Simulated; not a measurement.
# Bands by layer and vacuum level of the (211) face of fcc Ca (16-atom slab), part 3 of 3

Wanted: the bands by layer, the work function or ionisation potential, and valence spectra of the (211) face of fcc Ca (16-atom slab).

DFT, PBE, plane-wave PAW, default files, scalar-relativistic (the session's first sound run).

So far, work function, upper face (eV): step 3 (relaxing the atoms) 2.77.

## Step 4: Layer-resolved bands, DOS and potential (continued)

The planar mean, electrostatic potential oscillates, so the rows of the table below give means over windows of 1 Å about each position, cut where the curve ends. Its maxima inside the range that stand out by 2 % of the span (Å: eV): 9.9: -2.75, 11.1: -2.79, 12.1: -2.77, 13.3: -2.61, 14.4: -2.60, 15.6: -2.60, 16.7: -2.60, 17.9: -2.61, 19.0: -2.77, 20.0: -2.79, 21.2: -2.75. Its minima: 8.2: -3.52, 10.5: -3.06, 11.5: -3.08, 12.7: -3.04, 13.8: -2.98, 15.0: -2.99, 16.1: -2.99, 17.3: -2.98, 18.4: -3.04, 19.6: -3.08, 20.6: -3.06, 22.9: -3.52.

From the Fermi level. Planar mean, electrostatic potential against z; means over each step:

```
z (Å)  planar mean, electrostatic potential (eV)
    0                                       2.77
    1                                       2.77
    2                                       2.77
    3                                       2.77
    4                                       2.74
    5                                       2.57
    6                                       1.67
    7                                      -1.75
    8                                      -3.41
    9                                      -3.12
   10                                      -2.90
   11                                      -2.91
   12                                      -2.91
   13                                      -2.82
   14                                      -2.80
   15                                      -2.82
   16                                      -2.81
   17                                      -2.79
   18                                      -2.80
   19                                      -2.90
   20                                      -2.92
   21                                      -2.90
   22                                      -3.09
   23                                      -3.41
   24                                      -2.14
   25                                       1.44
   26                                       2.53
   27                                       2.74
   28                                       2.77
   29                                       2.77
   30                                       2.77
```

Window up to 1.8 eV. Shell moments, by row:

```csv
element,shell,occupied states an atom,centre of occupied part (eV),rms width of occupied part (eV),centre up to the window's top (eV),rms width up to the window's top (eV)
Ca,4s,1.502,-1.729,1.956,-1.545,1.982
Ca,3p,5.99,-23.2,0.27,-23.2,0.27
Ca,3d*,0.5005,-0.5015,0.5242,0.7746,0.6912
```

The spectra weight each projected shell by its atomic cross section (Dirac–Hartree–Slater) and angular factor, for unpolarised light with the analyser at 54.7° from the beam. Broadening, on top of any smearing of the DOS itself: a Gaussian of 0.15 eV and a Lorentzian of 0.1 eV plus 0 times the binding energy (full widths), Fermi edge at 77 K. Each atom is damped by exp[−depth/(λ cos θ)], θ = 30° from the normal, λ from the universal curve. Curves are cut 10 eV under the photon energy, above any shell that the free atom's threshold puts out of reach, or at the lower edge of the window: 11.2 eV at 21.2 eV, 25.8 eV at 60 eV, 25.8 eV at 1486.7 eV, 25.8 eV at 2984.3 eV and 25.8 eV at 5414.7 eV. A star in tables and legends marks shells that hold the states left over by the projection (6.2 % of the filled ones), a stand-in for orbitals that the files don't project on. Dipole terms alone, which is rough above 3 keV; no background, satellites or final-state effects.

Share of each shell in the spectrum's area (%), by photon energy:

```csv
shell,21.2 eV,60 eV,1486.7 eV,2984.3 eV,5414.7 eV
Ca 4s,7.1,3.6,3.5,6.0,9.8
Ca 3p,0.0,70.5,96.3,93.9,90.2
Ca 3d*,92.9,25.9,0.2,0.1,0.1
```

Cross sections used, in Mb an electron:

| shell | 21.2 eV | 60 eV | 1486.7 eV | 2984.3 eV | 5414.7 eV |
| --- | --- | --- | --- | --- | --- |
| Ca 4s | 0.084 | 0.036 | 1.7e-4 | 3.6e-5 | 8.7e-6 |
| Ca 3p | - | 0.17 | 0.0011 | 1.4e-4 | 2.0e-5 |
| Ca 3d* | 3.3 | 0.77 | 3.2e-5 | 1.8e-6 | 1.4e-7 |

Regions along c: top from 21.2 to 27.8 Å, middle from 12.9 to 18.2 Å.

States with weight above 0.08 nearest the zero at (½,0) of the zone, within the window kept, -3.9 to 1.8 eV (levels that the program groups as degenerate share a row):

| E (eV) | weight, total | weight, top | weight, middle |
| --- | --- | --- | --- |
| -0.52 | 2.00 | 0.46 | 0.49 |
| -0.45 | 2.00 | 0.16 | 0.87 |
| -0.40 | 2.00 | 0.28 | 0.52 |
| -0.33 | 2.00 | 0.29 | 0.71 |
| -0.26 | 2.00 | 0.46 | 0.43 |
| -0.01 | 2.00 | 0.41 | 0.60 |
| 0.08 | 2.00 | 0.41 | 0.50 |
| 0.26 | 2.00 | 0.54 | 0.47 |
| 0.38 | 2.00 | 0.39 | 0.50 |
| 0.51 | 2.00 | 0.43 | 0.59 |

States with weight above 0.08 nearest the zero at (½,½) of the zone, within the window kept, -3.9 to 1.8 eV (levels that the program groups as degenerate share a row):

```csv
E (eV),"weight, total","weight, top","weight, middle"
-0.55,2.00,0.44,0.55
-0.17,2.00,0.47,0.66
-0.07,2.00,0.28,0.81
0.15,2.00,0.43,0.51
0.26,2.00,0.57,0.30
0.44,2.00,0.56,0.18
0.51,2.00,0.30,0.48
0.57,2.00,0.31,0.75
0.61,2.00,0.27,1.03
0.66,2.00,0.44,0.38
```

The largest force component on a free atom is 0.009 eV/Å, so the atoms are at rest for these settings too. At the Fermi level the DOS is 22.08 states/eV a cell.

## Step 5: With PBEsol

This step: DFT, PBEsol, plane-wave PAW, default files, scalar-relativistic.

The run is repeated with PBEsol on the same cell, to see how much the levels hang on the functional.

Input file input.yaml:

```yaml
crystal:
  lattice:
    - [3.951595536, 0.0, 0.0]
    - [-7.903191072, 9.679392733, 0.0]
    - [0.0, 0.0, 31.1109105982]
  atoms:
    - { symbol: Ca, position: [0.0452590289, 0.0226295145, 0.7665014308] }
    - { symbol: Ca, position: [0.8847619542, 0.6923809771, 0.7334728336] }
    - { symbol: Ca, position: [0.7080544534, 0.3540272267, 0.6985662484] }
    - { symbol: Ca, position: [0.5405141134, 0.0202570567, 0.6628566245] }
    - { symbol: Ca, position: [0.3730715369, 0.6865357684, 0.6273772852] }
    - { symbol: Ca, position: [0.2083333337, 0.3541666668, 0.591666183] }
    - { symbol: Ca, position: [0.0416666667, 0.0208333333, 0.55499971] }
    - { symbol: Ca, position: [0.8749999997, 0.6874999998, 0.518333237] }
    - { symbol: Ca, position: [0.7083333337, 0.3541666668, 0.481666763] }
    - { symbol: Ca, position: [0.5416666667, 0.0208333333, 0.44500029] }
    - { symbol: Ca, position: [0.3749999997, 0.6874999998, 0.408333817] }
    - { symbol: Ca, position: [0.2102617965, 0.3551308982, 0.3726227148] }
    - { symbol: Ca, position: [0.04281922, 0.02140961, 0.3371433755] }
    - { symbol: Ca, position: [0.8752788799, 0.68763944, 0.3014337516] }
    - { symbol: Ca, position: [0.6985713791, 0.3492856896, 0.2665271664] }
    - { symbol: Ca, position: [0.5380743044, 0.0190371522, 0.2334985692] }
kpoints:
  mp_grid: { grid: [12, 12, 1] }
scf:
  occupations: { method: fermi_dirac, width: 0.05 }
  n_extra_bands: 38
hamiltonian:
  xc: pbesol
  pseudopotentials: { kind: paw }
output:
  forces: true
  write_potential: true
  volumetric_format: []
  eigenstates:
    kpoints:
      - [0.5, 0.0, 0.0]
      - [0.45, 0.0, 0.0]
      - [0.4, 0.0, 0.0]
      - [0.35, 0.0, 0.0]
      - [0.3, 0.0, 0.0]
      - [0.25, 0.0, 0.0]
      # [... 27 more points ...]
      - [0.375, -0.375, 0.0]
      - [0.4375, -0.4375, 0.0]
    e_range: [-8.0, 4.0]
    unfold:
      supercell_matrix: [[1, 0, 0], [0, 1, 0], [0, 0, 1]]
      layers:
        axis: 3
        edges: [0.104926, 0.319289, 0.414208, 0.585792, 0.68071, 0.895073]
```

Run with:

```console
$ dft run input.yaml --threads 4 --pin off --max-ram 14336MiB --backend cpu --events-out ev --progress --plain --runs-dir out
```

Numbers of over 12 decimals in the logs are rounded to 6 here.

The log of the run:

```text
[...]
Crystal: 16 atoms, lattice volume = 1189.963 Å³
Basis set: ecut = 420 eV, 23271 PW (Γ), exchange–correlation on 54×180×432 points (8 copies of the dense FFT grid, shifted against one another)
Bands: 118, of which v1, the nominal top of the filled ones, is band 80 counted from 1 (79 counted from 0)
Symmetry: 4 space group operations
[...]
k-points: 49 of 144
[...]
SCF iter   1: F=—  HF=-28697.136719 eV  |F-HF|=—  |Δ(HF+E_count)|=         —  Δρ=2.79e-3  dr2=4.82e0  ethr=1.77e-3  ⟨swp⟩=12.8  Hψ=36224  notcnv=0  defer=242
[...]
SCF iter   9: F=-28697.026476 eV  HF=-28697.026476 eV  |F-HF|=8.75e-9  |Δ(HF+E_count)|=   3.07e-9  Δρ=7.78e-7  dr2=2.08e-8  ethr=6.25e-11  ⟨swp⟩=26.5  Hψ=47290  notcnv=0
SCF 1 converged in 9 iterations: F = -28697.026476 eV  dr2 = 2.08e-8
[...]
SCF converged after 9 iterations
Free energy (F): -28697.026476 eV
[...]
Internal energy: -28696.841611 eV  (E = F + TS)
E sigma→0 (E₀):  -28696.934044 eV
Entropy (-TS):   -0.184865 eV (-11.554 meV/atom)
Fermi energy:    1.654534 eV
[...]
--- Forces (eV/Å), atoms counted from 1 ---
  atom   1  Ca     0.00000000    -0.02054702    -0.07319664
  atom   2  Ca     0.00000000     0.02395028    -0.05491665
  atom   3  Ca     0.00000000    -0.01164662    -0.04308716
  atom   4  Ca     0.00000000     0.00782725     0.00211058
  atom   5  Ca     0.00000000    -0.00486166     0.00153556
  atom   6  Ca     0.00000000     0.00800525    -0.07161344
  atom   7  Ca     0.00000000     0.00576881    -0.04342491
  atom   8  Ca     0.00000000    -0.00613769    -0.01606323
  atom   9  Ca     0.00000000     0.00613769     0.01606323
  atom  10  Ca     0.00000000    -0.00576881     0.04342491
  atom  11  Ca     0.00000000    -0.00800525     0.07161344
  atom  12  Ca     0.00000000     0.00486166    -0.00153556
  atom  13  Ca     0.00000000    -0.00782725    -0.00211058
  atom  14  Ca     0.00000000     0.01164662     0.04308716
  atom  15  Ca     0.00000000    -0.02395028     0.05491665
  atom  16  Ca     0.00000000     0.02054702     0.07319664
  max |Σ_I F_I| component: 3.47e-18 eV/Å
--- Band table (eV; the first three rows and the last of 49) ---
  k-point 0: bands = [... 76 lower, 0.6518, 0.7588, 0.9770, 1.0861, 1.6519, 1.7367, 2.0326, 2.0392, ... 34 higher]
  k-point 1: bands = [... 76 lower, 0.6164, 0.8341, 0.9511, 1.1462, 1.6487, 1.7411, 2.0038, 2.0708, ... 34 higher]
  k-point 2: bands = [... 76 lower, 0.6142, 0.8004, 1.0814, 1.2303, 1.6374, 1.7589, 1.9792, 2.0670, ... 34 higher]
  k-point 48: bands = [... 76 lower, 1.4812, 1.4812, 1.5887, 1.5887, 1.8049, 1.8049, 1.9147, 1.9147, ... 34 higher]
```

Run time: 4.7 min. Hardware: 4 threads of Arm Neoverse V2, shared host; peak memory 5.8 GiB; 19 min of CPU time.

Numbers from this step:

```
free energy               : -28697.0265 eV
energy at zero smearing   : -28696.9340 eV
smearing term TS          : 0.1849 eV
Fermi energy              : 1.655 eV
work function, upper face : 2.806 eV
work function, lower face : 2.806 eV
```

A(k,E), total over k along the path and E. Zero: Fermi level.

Ten even steps from '0' (0.1 eV⁻¹) to '9' (20.4 eV⁻¹), each cell a mean:
```
665567666666555566777666676555
666777766666666788766666778766
899877677656999998766667778999
777765544555887766655544456788
666554322245566543444322233565
654322222223445433332222223344
332222222222543332222222222235
222111222222322222111222221223
112211122211011112111122222220
001211122111001111111122222100
000122111111000111122111111000
000011111111000001121111111000
000000111111000000001111100000
000000000000000000000000000000
000000000000000000000000000000
000000000000000000000000000000
000000000000000000000000000000
000000000000000000000000000000
000000000000000000000000000000
000000000000000000000000000000
000000000000000000000000000000
000000000000000000000000000000
```
Columns: k along the path (Å⁻¹) from 0 to 3.47 (not evenly spaced); rows upwards: E (eV) from -7.7 to 1.82.

Peaks of A(k,E) at the labelled points: for each region the eleven nearest the zero at most, each over 6 % of that point's highest, and the highest may be left out; weight and spread sum the levels within three half widths or 0.3 eV, so near peaks share levels. Peaks of the spectral function, the first 40 of 71 rows:

```csv
point,weight on,E (eV),A (1/eV),weight near the peak,rms spread of levels (eV)
"(½,0)",total,-1.32,7,6,0.226
"(½,0)",total,-0.38,16.81,16,0.297
"(½,0)",total,0.58,18.56,22,0.319
"(½,0)",total,1.6,14.47,16,0.327
"(½,0)",top,-1.28,1.206,1.039,0.214
"(½,0)",top,-0.92,1.488,2.221,0.393
"(½,0)",top,-0.34,2.871,2.451,0.219
"(½,0)",top,0.6,4.236,4.444,0.268
"(½,0)",top,1.68,3.231,4.322,0.325
"(½,0)",middle,-1.46,2.084,1.839,0.253
"(½,0)",middle,-0.9,2.235,4.423,0.446
"(½,0)",middle,-0.38,5.049,4.818,0.301
"(½,0)",middle,0.06,3.853,6.723,0.404
"(½,0)",middle,0.56,5.031,6.096,0.328
"(½,0)",middle,1.58,3.858,3.726,0.259
Γ,total,-3.66,2.754,3,0.313
Γ,total,-3.16,2.587,2,0.243
Γ,total,-1.98,6.788,8,0.336
Γ,total,-1.52,5.79,7,0.354
Γ,total,-0.94,5.749,7,0.349
Γ,total,0.84,16.05,18,0.295
Γ,top,-3.64,0.522,0.569,0.293
Γ,top,-3.16,0.623,0.488,0.241
Γ,top,-1.96,1.272,1.504,0.363
Γ,top,-1.5,1.299,1.56,0.352
Γ,top,-0.96,1.232,1.503,0.34
Γ,top,1.14,3.538,4.39,0.323
Γ,middle,-3.9,0.895,0.551,0.102
Γ,middle,-3.14,0.805,0.682,0.376
Γ,middle,-2.22,2.018,1.651,0.21
Γ,middle,-1.5,1.726,1.675,0.319
Γ,middle,-0.92,1.646,1.739,0.323
Γ,middle,0.84,4.727,4.317,0.246
Γ,middle,1.5,3.378,3.608,0.322
"(0,½)",total,-3.26,5.158,5,0.243
"(0,½)",total,-2.74,4.138,5,0.367
"(0,½)",total,-1.34,4.023,4,0.268
"(0,½)",total,-0.92,5.432,5,0.312
"(0,½)",total,-0.08,11.11,11,0.282
"(0,½)",total,0.68,10.94,14,0.351
```

The planar mean, electrostatic potential oscillates, so the rows of the table below give means over windows of 1.15 Å about each position, cut where the curve ends. Its maxima inside the range that stand out by 2 % of the span (Å: eV): 9.9: -2.68, 11.1: -2.72, 12.1: -2.71, 13.3: -2.54, 14.4: -2.53, 15.6: -2.54, 16.7: -2.53, 17.9: -2.54, 19.0: -2.71, 20.0: -2.72, 21.2: -2.68. Its minima: 8.2: -3.48, 10.5: -3.00, 11.5: -3.02, 12.7: -2.98, 13.8: -2.92, 15.0: -2.93, 16.1: -2.93, 17.3: -2.92, 18.4: -2.98, 19.6: -3.02, 20.6: -3.00, 22.9: -3.48.

From the Fermi level. The planar mean, electrostatic potential by z; means over each step:

```
z (Å)  planar mean, electrostatic potential (eV)
 0.57                                       2.81
 1.72                                       2.81
 2.88                                       2.80
 4.02                                       2.77
 5.17                                       2.53
 6.33                                      0.831
 7.47                                      -2.92
 8.62                                      -3.20
 9.77                                      -2.87
10.92                                      -2.87
12.07                                      -2.86
13.22                                      -2.75
14.37                                      -2.73
15.52                                      -2.73
16.67                                      -2.73
17.82                                      -2.74
18.97                                      -2.86
20.12                                      -2.87
21.27                                      -2.87
22.42                                      -3.18
23.57                                      -3.01
24.72                                      0.628
25.87                                       2.50
27.02                                       2.77
28.17                                       2.80
29.32                                       2.81
30.47                                       2.81
```

Levels are drawn here with a half width of 0.2 eV, so heights of A(k,E) don't compare between steps with other widths.

The two runs compared:

```csv
quantity,this run,base run,difference
"work function, upper face (eV)",2.8059,2.775,0.0309
"work function, lower face (eV)",2.8059,2.775,0.0309
```

One result that differs is the work function, upper face, 2.81 eV against 2.77 eV.

## Step 6: What came out

```
work function : 2.77 eV
```

The Fermi level of the (211) face of fcc Ca (16-atom slab) lies 2.77 eV below the vacuum. Only the strongest levels a point were stored, too few to count surface states. At 21.2 eV the valence spectrum has its highest listed peak within 10.8 eV at 0.1 eV (Ca 3d*). At 1486.7 eV the valence spectrum has its highest listed peak within 13 eV at 0.8 eV (Ca 4s), and the deeper Ca 3p line at 23.1 eV is higher still (without the spin–orbit splitting that a measurement shows). The shell named is the one with most of the intensity, cross sections included, not always the one with most states there. With PBEsol, the work function moves from 2.77 to 2.81 eV.

[Logs are printed without paths, hosts, clocks, repeated set-up lines and the standing remarks that a program may print on its own settings, such as how far it seeks lower states.]

[Hosts, paths, dates, database ids (printed as entryN), source tags and the programs' standing remarks are cut or masked in the printed files.]

[Maps of the electrostatic potential energy from the program leave out the sawtooth potential of an applied field or a dipole correction, so their vacuum need not be flat; work functions include it.]
